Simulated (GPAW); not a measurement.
# Cost against accuracy in the optics of Al2O3 (Corundum)

Settings are changed, step by step, from a base run on Al2O3 (Corundum).

Main program and level: GPAW 26.7.0; DFT, PBE, plane-wave PAW (GPAW data sets), scalar-relativistic, RPA, optical limit.

### 1. Starting point

Symmetry: R-3c, No. 167, trigonal system. Conventional cell: a = 4.760 Å, b = 4.760 Å, c = 12.996 Å, α = 90.00°, β = 90.00°, γ = 120.00°. Nearest to Al lie 6 O at 1.85 to 1.97 Å. Nearest to O lie 4 Al at 1.85 to 1.97 Å. Farther neighbours and most contacts between anions are not listed.

### 2. Ground state

First the ground state: is it a metal or has it a gap?

This step: DFT, PBE, plane-wave PAW (GPAW data sets), scalar-relativistic, ground state (GPAW 26.7.0).

gs.py reads:

```python
from ase import Atoms
from ase.dft.bandgap import bandgap
from gpaw import GPAW, PW, FermiDirac

atoms = Atoms(['Al', 'Al', 'Al', 'Al', 'O', 'O', 'O', 'O', 'O', 'O'],
              cell=[[2.380250000000, 1.374237978200, 4.331866666700],
                    [-2.380250000000, 1.374237978200, 4.331866666700],
                    [0.000000000000, -2.748475956500, 4.331866666700]],
              scaled_positions=[[0.852160000000, 0.852160000000, 0.852160000000],
                                [0.647840000000, 0.647840000000, 0.647840000000],
                                [0.147840000000, 0.147840000000, 0.147840000000],
                                [0.352160000000, 0.352160000000, 0.352160000000],
                                [0.056680000000, 0.750000000000, 0.443320000000],
                                [0.750000000000, 0.443320000000, 0.056680000000],
                                [0.443320000000, 0.056680000000, 0.750000000000],
                                [0.943320000000, 0.250000000000, 0.556680000000],
                                [0.250000000000, 0.556680000000, 0.943320000000],
                                [0.556680000000, 0.943320000000, 0.250000000000]],
              pbc=[True, True, True])
atoms.calc = GPAW(mode=PW(550), xc='PBE', kpts={'size': (6, 6, 6), 'gamma': True},
                  occupations=FermiDirac(0.05), maxiter=150, txt='gs.txt')
print('energy (eV)', atoms.get_potential_energy())
print('Fermi level (eV)', atoms.calc.get_fermi_level())
print('valence electrons', atoms.calc.get_number_of_electrons())
print('gap (eV)', bandgap(atoms.calc, output=None)[0])
print('direct gap (eV)', bandgap(atoms.calc, direct=True, output=None)[0])
atoms.calc.write('gs.gpw')
```

The run is started by

```sh
OMP_NUM_THREADS=1 python gs.py
```

Numbers of over 12 decimals in the logs are rounded to 6 here.

What it wrote:

```text
__  _  _
 | _ |_)|_||  |
 |__||  | ||/\| - 26.7.0

Versions:
  Python: 3.12.14
  ASE:    3.29.0
  Numpy:  2.5.5
  Scipy:  1.18.1
  Libxc:  7.0.0

Input parameters:
  mode=PW(ecut=550.0),
  kpts=MonkhorstPack(size=(6, 6, 6), gamma=True),
  maxiter=150,
  occupations=Occupations(name='fermi-dirac', width=0.05, fixmagmom=False),
  xc=XC(name='PBE')

Diagonalizing LCAO Hamiltonian
Converting LCAO to pw mode

            Al
[...]
|         16 |         4.832 |     2.000 |
|         17 |         4.961 |     2.000 |
[...]
|         31 |        18.699 |     0.000 |
|         32 |        19.835 |     0.000 |

Gap: 6.210 eV
Transition (v -> c):
  (s=0, k=0, n=23, [0.00, 0.00, 0.00]) -> (s=0, k=0, n=24, [0.00, 0.00, 0.00])
No difference between direct/indirect transitions

--- standard output ---
energy (eV) -74.486172
Fermi level (eV) 7.651600
valence electrons 48.0
gap (eV) 6.210253
direct gap (eV) 6.210253
[key lines of the parts left out:]
Converged in 8 steps
Free energy:     -74.486172
dipole moment: (-0.000000, -0.000000, -0.000004)  # |e|*Ang
```

Elapsed: 61 s, on 1 thread of Arm Neoverse V2, shared host; peak memory 0.24 GiB.

Read-outs, printed or worked out from the files:

| Item | Value |
| --- | --- |
| energy | -74.4862 eV |
| Fermi energy | 7.652 eV |
| gap on the k-mesh | 6.210 eV |
| direct gap on the mesh | 6.210 eV |
| electrons | 48 |

There is a gap, 6.21 eV on this mesh (points off the mesh can give less), so no carriers' term is needed.

### 3. Bands for the response

At the fixed density, many empty bands are solved on the mesh of the response, since the spectrum sums over them.

This step: DFT, PBE, plane-wave PAW (GPAW data sets), scalar-relativistic, bands at fixed density (GPAW 26.7.0).

nscf.py reads:

```python
from ase.dft.bandgap import bandgap
from gpaw import GPAW, FermiDirac

calc = GPAW('gs.gpw').fixed_density(kpts={'size': (7, 7, 7), 'gamma': True}, nbands=63, convergence={'bands': 57},
                                    occupations=FermiDirac(0.001), txt='nscf.txt')
print('gap (eV)', bandgap(calc, output=None)[0])
print('direct gap (eV)', bandgap(calc, direct=True, output=None)[0])
print('top band over the Fermi level (eV)', min(calc.get_eigenvalues(kpt=k)[56] for k in range(len(calc.get_ibz_k_points()))) - calc.get_fermi_level())
calc.write('full.gpw', mode='all')
```

The run is started by

```sh
OMP_NUM_THREADS=1 python nscf.py
```

What it wrote:

```text
Diagonalizing LCAO Hamiltonian
Converting LCAO to pw mode
convergence criteria:
- Maximum integral of absolute [eigenst]ate change: 4e-08 eV^2 / valence electron
maximum number of iterations: 150

SCF iterations
|iter     |      energy | eigst |  dens |
|iter:   1||             | +2.94 |       |
|iter:   2||             | +1.76 |       |
|iter:   3||             | +0.64 |       |
[...]
|iter:  11||             | -6.41 |       |
|iter:  12||             | -7.07 |       |
|iter:  13||             | -7.50c|       |
SCF steps: 13
  __  _  _
 | _ |_)|_||  |
 |__||  | ||/\| - 26.7.0

Versions:
  Python: 3.12.14
  ASE:    3.29.0
  Numpy:  2.5.5
  Scipy:  1.18.1
  Libxc:  7.0.0

Input parameters:
  mode=PW(ecut=550.0),
  convergence={'bands': 57},
  gpts=array([28, 28, 28]),
  kpts=MonkhorstPack(size=(7, 7, 7), gamma=True),
  maxiter=150,
  nbands=63,
  occupations=Occupations(name='fermi-dirac', width=0.001, fixmagmom=False),
  parallel={},
  xc=XC(name='PBE')

--- standard output ---
gap (eV) 6.210253
direct gap (eV) 6.210253
top band over the Fermi level (eV) 22.763651
```

It took 3.8 min on 1 thread; peak memory 0.39 GiB.

### 4. Dielectric function, RPA

Transitions between filled and empty bands, summed over the zone, give the optical response, so mesh, band count and broadening shape it.

The induced potential is part of this response.

This step: DFT, PBE, plane-wave PAW (GPAW data sets), scalar-relativistic, RPA, optical limit (GPAW 26.7.0).

df.py reads:

```python
from gpaw.response.df import DielectricFunction

df = DielectricFunction('full.gpw', frequencies={'type': 'nonlinear', 'domega0': 0.03, 'omega2': 8},
                        ecut=50,
                        eta=0.12,
                        nbands=57,
                        txt='df.txt')
for direction in ['x', 'z']:
    df.get_dielectric_function(xc='RPA', direction=direction, filename=f'df_{direction}.csv')
```

The run is started by

```sh
OMP_NUM_THREADS=1 python df.py
```

What it wrote:

```text
Using integrator: PointIntegrator
NonLinearFrequencyDescriptor(from 0.000 to 46.201 eV, 455 points)
Nonperiodic BCs:  [False False False]
Using integrator: PointIntegrator
NonLinearFrequencyDescriptor(from 0.000 to 46.201 eV, 455 points)
Nonperiodic BCs:  [False False False]

Calculating chi0 body with:
    Ground state adapter containing:
    Number of spins: 1
    Number of kpoints: 343
    Number of irreducible kpoints: 60
    Number of completely occupied states: 24
    Number of partially occupied states: 24

    Linear response parametrization:
    q_c: [0.0, 0.0, 0.0]
[...]
Calculating chi0 optical extensions with:
    Ground state adapter containing:
    Number of spins: 1
    Number of kpoints: 343
    Number of irreducible kpoints: 60
    Number of completely occupied states: 24
    Number of partially occupied states: 24

    Linear response parametrization:
    Number of frequency points: 455
    Planewave cutoff: 50.0
    Number of bands: 57
    Number of planewaves: 65
    Broadening (eta): 0.12
Integrating chi0 head and wings.

Symmetries of q_c:
    Direct symmetries (Uq -> q): 6
    Indirect symmetries (TUq -> q): 0
In total 6 allowed symmetries.

60 groups of equivalent kpoints. 82.507289% reduction.

Integral kind: spectral function wings
```

The job ended after 43 s (1 thread; peak memory 0.3 GiB).

Read-outs, printed or worked out from the files:

* electronic dielectric constant ε∞, mean over x, y and z (by symmetry where fewer were run): 3.055

The Im ε has structure finer than the step of the table below, so its rows give means over 0.5 eV, whole bins alone (the curve runs from 0 to 14.0 eV). Peaks (eV: height): E ∥ x 8.64: 1.70, 11.25: 5.10; E ∥ z 7.85: 1.60, 11.10: 4.62.

Sum at mesh points, not converged in k; values under the direct gap are tails of Lorentzian lines. Table of Im ε by photon energy; means over each step:

| photon energy (eV) | E ∥ x | E ∥ z |
| --- | --- | --- |
| 0.5 | 0.00166 | 0.00162 |
| 1.0 | 0.00337 | 0.00329 |
| 1.5 | 0.00518 | 0.00506 |
| 2.0 | 0.00715 | 0.00698 |
| 2.5 | 0.00937 | 0.00915 |
| 3.0 | 0.0119 | 0.0117 |
| 3.5 | 0.0150 | 0.0147 |
| 4.0 | 0.0189 | 0.0185 |
| 4.5 | 0.0242 | 0.0237 |
| 5.0 | 0.0320 | 0.0315 |
| 5.5 | 0.0463 | 0.0464 |
| 6.0 | 0.111 | 0.122 |
| 6.5 | 0.363 | 0.354 |
| 7.0 | 0.559 | 0.664 |
| 7.5 | 0.951 | 0.750 |
| 8.0 | 0.831 | 1.02 |
| 8.5 | 1.38 | 1.17 |
| 9.0 | 1.24 | 1.36 |
| 9.5 | 2.10 | 1.74 |
| 10.0 | 2.83 | 2.93 |
| 10.5 | 3.64 | 3.87 |
| 11.0 | 4.84 | 4.49 |
| 11.5 | 4.84 | 4.27 |
| 12.0 | 4.32 | 3.43 |
| 12.5 | 4.17 | 3.11 |
| 13.0 | 3.49 | 3.31 |
| 13.5 | 2.97 | 3.23 |

### 5. Scissors of 2 eV

A scissors shift moves all empty bands up rigidly, as a cheap stand-in for the quasiparticle correction.

df.py: that of step 4 with these lines changed.

```diff
@@ -6,2 +6,3 @@
                         nbands=57,
+                        eshift=2,
                         txt='df.txt')
```

The run is started by

```sh
OMP_NUM_THREADS=1 python df.py
```

What it wrote:

```text
Using integrator: PointIntegrator
NonLinearFrequencyDescriptor(from 0.000 to 46.201 eV, 455 points)
Nonperiodic BCs:  [False False False]
Using integrator: PointIntegrator
NonLinearFrequencyDescriptor(from 0.000 to 46.201 eV, 455 points)
Nonperiodic BCs:  [False False False]

Calculating chi0 body with:
    Ground state adapter containing:
    Number of spins: 1
    Number of kpoints: 343
    Number of irreducible kpoints: 60
    Number of completely occupied states: 24
    Number of partially occupied states: 24

    Linear response parametrization:
    q_c: [0.0, 0.0, 0.0]
[...]
Calculating chi0 optical extensions with:
    Ground state adapter containing:
    Number of spins: 1
    Number of kpoints: 343
    Number of irreducible kpoints: 60
    Number of completely occupied states: 24
    Number of partially occupied states: 24

    Linear response parametrization:
    Number of frequency points: 455
    Planewave cutoff: 50.0
    Number of bands: 57
    Number of planewaves: 65
    Broadening (eta): 0.12
Integrating chi0 head and wings.

Symmetries of q_c:
    Direct symmetries (Uq -> q): 6
    Indirect symmetries (TUq -> q): 0
In total 6 allowed symmetries.

60 groups of equivalent kpoints. 82.507289% reduction.

Integral kind: spectral function wings
```

The job ended after 42 s (1 thread; peak memory 0.3 GiB).

This step gave:

- electronic dielectric constant ε∞, mean over x, y and z (by symmetry where fewer were run): 2.785

The runs together, line E ∥ x. Im ε, E ∥ x against photon energy; read off at these points:

| photon energy (eV) | base run | scissors of 2 eV |
| --- | --- | --- |
| 0.000 | 0 | 0 |
| 0.250 | 8.3e-4 | 5.0e-4 |
| 0.500 | 0.00166 | 0.00101 |
| 0.750 | 0.00251 | 0.00152 |
| 1.000 | 0.00337 | 0.00203 |
| 1.250 | 0.00426 | 0.00256 |
| 1.500 | 0.00518 | 0.00310 |
| 1.750 | 0.00614 | 0.00365 |
| 2.000 | 0.00714 | 0.00422 |
| 2.250 | 0.00821 | 0.00481 |
| 2.500 | 0.00935 | 0.00543 |
| 2.750 | 0.0106 | 0.00607 |
| 3.000 | 0.0119 | 0.00675 |
| 3.250 | 0.0134 | 0.00746 |
| 3.500 | 0.0150 | 0.00822 |
| 3.750 | 0.0168 | 0.00903 |
| 4.000 | 0.0189 | 0.00990 |
| 4.250 | 0.0212 | 0.0108 |
| 4.500 | 0.0241 | 0.0119 |
| 4.750 | 0.0275 | 0.0130 |
| 5.000 | 0.0317 | 0.0142 |
| 5.250 | 0.0373 | 0.0156 |
| 5.500 | 0.0454 | 0.0171 |
| 5.750 | 0.0589 | 0.0188 |
| 6.000 | 0.0926 | 0.0208 |
| 6.250 | 0.220 | 0.0231 |
| 6.500 | 0.278 | 0.0258 |
| 6.750 | 0.703 | 0.0292 |
| 7.000 | 0.487 | 0.0333 |
| 7.250 | 0.626 | 0.0389 |
| 7.500 | 0.981 | 0.0469 |
| 7.750 | 1.06 | 0.0604 |
| 8.000 | 0.721 | 0.0942 |
| 8.250 | 0.947 | 0.221 |
| 8.500 | 1.43 | 0.282 |
| 8.641 | 1.70 | 0.535 |
| 8.750 | 1.41 | 0.697 |
| 9.000 | 1.05 | 0.488 |
| 9.250 | 1.70 | 0.631 |
| 9.500 | 2.13 | 0.981 |
| 9.750 | 2.40 | 1.07 |
| 10.000 | 2.86 | 0.726 |
| 10.250 | 3.18 | 0.945 |
| 10.500 | 3.55 | 1.43 |
| 10.750 | 4.42 | 1.42 |
| 11.000 | 4.81 | 1.06 |
| 11.250 | 5.09 | 1.69 |
| 11.500 | 4.89 | 2.13 |
| 11.750 | 4.46 | 2.41 |
| 12.000 | 4.22 | 2.86 |
| 12.250 | 4.45 | 3.18 |
| 12.500 | 4.32 | 3.55 |
| 12.750 | 3.65 | 4.45 |
| 13.000 | 3.60 | 4.80 |
| 13.250 | 3.11 | 5.09 |
| 13.500 | 2.97 | 4.88 |
| 13.750 | 2.89 | 4.46 |

ε∞ goes from 3.06 to 2.78, at about the same cost with the bands' step included (this step alone took 42 s, against 43 s).

### 6. Scissors of 3 eV

df.py: that of step 5 with these lines changed.

```diff
@@ -6,3 +6,3 @@
                         nbands=57,
-                        eshift=2,
+                        eshift=3,
                         txt='df.txt')
```

The run is started by

```sh
OMP_NUM_THREADS=1 python df.py
```

What it wrote:

```text
Using integrator: PointIntegrator
NonLinearFrequencyDescriptor(from 0.000 to 46.201 eV, 455 points)
Nonperiodic BCs:  [False False False]
Using integrator: PointIntegrator
NonLinearFrequencyDescriptor(from 0.000 to 46.201 eV, 455 points)
Nonperiodic BCs:  [False False False]

Calculating chi0 body with:
    Ground state adapter containing:
    Number of spins: 1
    Number of kpoints: 343
    Number of irreducible kpoints: 60
    Number of completely occupied states: 24
    Number of partially occupied states: 24

    Linear response parametrization:
    q_c: [0.0, 0.0, 0.0]
[...]
Calculating chi0 optical extensions with:
    Ground state adapter containing:
    Number of spins: 1
    Number of kpoints: 343
    Number of irreducible kpoints: 60
    Number of completely occupied states: 24
    Number of partially occupied states: 24

    Linear response parametrization:
    Number of frequency points: 455
    Planewave cutoff: 50.0
    Number of bands: 57
    Number of planewaves: 65
    Broadening (eta): 0.12
Integrating chi0 head and wings.

Symmetries of q_c:
    Direct symmetries (Uq -> q): 6
    Indirect symmetries (TUq -> q): 0
In total 6 allowed symmetries.

60 groups of equivalent kpoints. 82.507289% reduction.

Integral kind: spectral function wings
```

Run time: 43 s. Hardware: 1 thread; peak memory 0.3 GiB.

Read-outs, printed or worked out from the files:

```
electronic dielectric constant ε∞, mean over x, y and z (by symmetry where fewer were run) : 2.677
```

The runs together, line E ∥ x. Table of Im ε, E ∥ x by photon energy; read off at these points:

| photon energy (eV) | base run | scissors of 3 eV |
| --- | --- | --- |
| 0.000 | 0 | 0 |
| 0.250 | 8.3e-4 | 4.1e-4 |
| 0.500 | 0.00166 | 8.1e-4 |
| 0.750 | 0.00251 | 0.00122 |
| 1.000 | 0.00337 | 0.00164 |
| 1.250 | 0.00426 | 0.00206 |
| 1.500 | 0.00518 | 0.00249 |
| 1.750 | 0.00614 | 0.00293 |
| 2.000 | 0.00714 | 0.00338 |
| 2.250 | 0.00821 | 0.00384 |
| 2.500 | 0.00935 | 0.00432 |
| 2.750 | 0.0106 | 0.00482 |
| 3.000 | 0.0119 | 0.00534 |
| 3.250 | 0.0134 | 0.00588 |
| 3.500 | 0.0150 | 0.00645 |
| 3.750 | 0.0168 | 0.00705 |
| 4.000 | 0.0189 | 0.00769 |
| 4.250 | 0.0212 | 0.00836 |
| 4.500 | 0.0241 | 0.00909 |
| 4.750 | 0.0275 | 0.00986 |
| 5.000 | 0.0317 | 0.0107 |
| 5.250 | 0.0373 | 0.0116 |
| 5.500 | 0.0454 | 0.0126 |
| 5.750 | 0.0589 | 0.0137 |
| 6.000 | 0.0926 | 0.0149 |
| 6.250 | 0.220 | 0.0162 |
| 6.500 | 0.278 | 0.0177 |
| 6.750 | 0.703 | 0.0194 |
| 7.000 | 0.487 | 0.0214 |
| 7.250 | 0.626 | 0.0237 |
| 7.500 | 0.981 | 0.0264 |
| 7.750 | 1.06 | 0.0297 |
| 8.000 | 0.721 | 0.0339 |
| 8.250 | 0.947 | 0.0394 |
| 8.500 | 1.43 | 0.0474 |
| 8.641 | 1.70 | 0.0539 |
| 8.750 | 1.41 | 0.0609 |
| 9.000 | 1.05 | 0.0950 |
| 9.250 | 1.70 | 0.217 |
| 9.500 | 2.13 | 0.286 |
| 9.750 | 2.40 | 0.701 |
| 10.000 | 2.86 | 0.491 |
| 10.250 | 3.18 | 0.631 |
| 10.500 | 3.55 | 0.983 |
| 10.750 | 4.42 | 1.06 |
| 11.000 | 4.81 | 0.730 |
| 11.250 | 5.09 | 0.944 |
| 11.500 | 4.89 | 1.43 |
| 11.750 | 4.46 | 1.41 |
| 12.000 | 4.22 | 1.06 |
| 12.250 | 4.45 | 1.69 |
| 12.500 | 4.32 | 2.12 |
| 12.750 | 3.65 | 2.40 |
| 13.000 | 3.60 | 2.86 |
| 13.250 | 3.11 | 3.18 |
| 13.500 | 2.97 | 3.56 |
| 13.750 | 2.89 | 4.43 |

ε∞ goes from 3.06 to 2.68, at about the same cost with the bands' step included (this step alone took 43 s, against 43 s).

The most distinct maxima of the Im ε, E ∥ x (base run) lie at 8.64 and 11.25 eV, the highest at 11.3 eV. 

### 7. ALDA kernel

ALDA on top of RPA lets exchange and correlation respond too.

This step: DFT, PBE, plane-wave PAW (GPAW data sets), scalar-relativistic, linear-response TDDFT with the ALDA kernel, optical limit (GPAW 26.7.0).

df.py reads:

```python
from gpaw.response.df import DielectricFunction

df = DielectricFunction('full.gpw', frequencies={'type': 'nonlinear', 'domega0': 0.03, 'omega2': 8},
                        ecut=50,
                        eta=0.12,
                        nbands=57,
                        txt='df.txt')
for direction in ['x', 'z']:
    df.get_dielectric_function(xc='ALDA', direction=direction, filename=f'df_{direction}.csv')
```

The run is started by

```sh
OMP_NUM_THREADS=1 python df.py
```

What it wrote:

```text
Using integrator: PointIntegrator
NonLinearFrequencyDescriptor(from 0.000 to 46.201 eV, 455 points)
Nonperiodic BCs:  [False False False]
Using integrator: PointIntegrator
NonLinearFrequencyDescriptor(from 0.000 to 46.201 eV, 455 points)
Nonperiodic BCs:  [False False False]

Calculating chi0 body with:
    Ground state adapter containing:
    Number of spins: 1
    Number of kpoints: 343
    Number of irreducible kpoints: 60
    Number of completely occupied states: 24
    Number of partially occupied states: 24

    Linear response parametrization:
    q_c: [0.0, 0.0, 0.0]
[...]
Calculating chi0 optical extensions with:
    Ground state adapter containing:
    Number of spins: 1
    Number of kpoints: 343
    Number of irreducible kpoints: 60
    Number of completely occupied states: 24
    Number of partially occupied states: 24

    Linear response parametrization:
    Number of frequency points: 455
    Planewave cutoff: 50.0
    Number of bands: 57
    Number of planewaves: 65
    Broadening (eta): 0.12
Integrating chi0 head and wings.

Symmetries of q_c:
    Direct symmetries (Uq -> q): 6
    Indirect symmetries (TUq -> q): 0
In total 6 allowed symmetries.

60 groups of equivalent kpoints. 82.507289% reduction.

Integral kind: spectral function wings
```

Elapsed: 54 s, on 1 thread; peak memory 0.59 GiB.

This step gave:

| Quantity | Value |
| --- | --- |
| electronic dielectric constant ε∞, mean over x, y and z (by symmetry where fewer were run) | 3.092 |

The runs together, line E ∥ x. Table of Im ε, E ∥ x by photon energy; read off at these points:

| photon energy (eV) | base run | ALDA kernel |
| --- | --- | --- |
| 0.00 | 0 | 0 |
| 0.50 | 0.00166 | 0.00169 |
| 1.00 | 0.00337 | 0.00343 |
| 1.50 | 0.00518 | 0.00526 |
| 2.00 | 0.00714 | 0.00726 |
| 2.50 | 0.00935 | 0.00950 |
| 3.00 | 0.0119 | 0.0121 |
| 3.50 | 0.0150 | 0.0152 |
| 4.00 | 0.0189 | 0.0191 |
| 4.50 | 0.0241 | 0.0243 |
| 5.00 | 0.0317 | 0.0320 |
| 5.50 | 0.0454 | 0.0456 |
| 6.00 | 0.0926 | 0.0922 |
| 6.50 | 0.278 | 0.276 |
| 7.00 | 0.487 | 0.480 |
| 7.50 | 0.981 | 0.966 |
| 8.00 | 0.721 | 0.710 |
| 8.50 | 1.43 | 1.41 |
| 8.64 | 1.70 | 1.67 |
| 9.00 | 1.05 | 1.03 |
| 9.50 | 2.13 | 2.11 |
| 10.00 | 2.86 | 2.85 |
| 10.50 | 3.55 | 3.56 |
| 11.00 | 4.81 | 4.88 |
| 11.25 | 5.09 | 5.20 |
| 11.50 | 4.89 | 5.01 |
| 12.00 | 4.22 | 4.39 |
| 12.50 | 4.32 | 4.54 |
| 13.00 | 3.60 | 3.80 |
| 13.50 | 2.97 | 3.18 |

ε∞ goes from 3.06 to 3.09, at about the same cost with the bands' step included (this step alone took 54 s, against 43 s).

The most distinct maxima of the Im ε, E ∥ x (base run) lie at 8.64 and 11.25 eV, the highest at 11.3 eV. 

[end of part 1 of 2]

[Machine, clock and banner lines and Python warnings are left out of the logs.]

[Logs are printed without paths, hosts, clocks, repeated set-up lines and the standing remarks that a program may print on its own settings, such as how far it seeks lower states.]

[Hosts, paths, dates, database ids (printed as entryN), source tags and the programs' standing remarks are cut or masked in the printed files.]
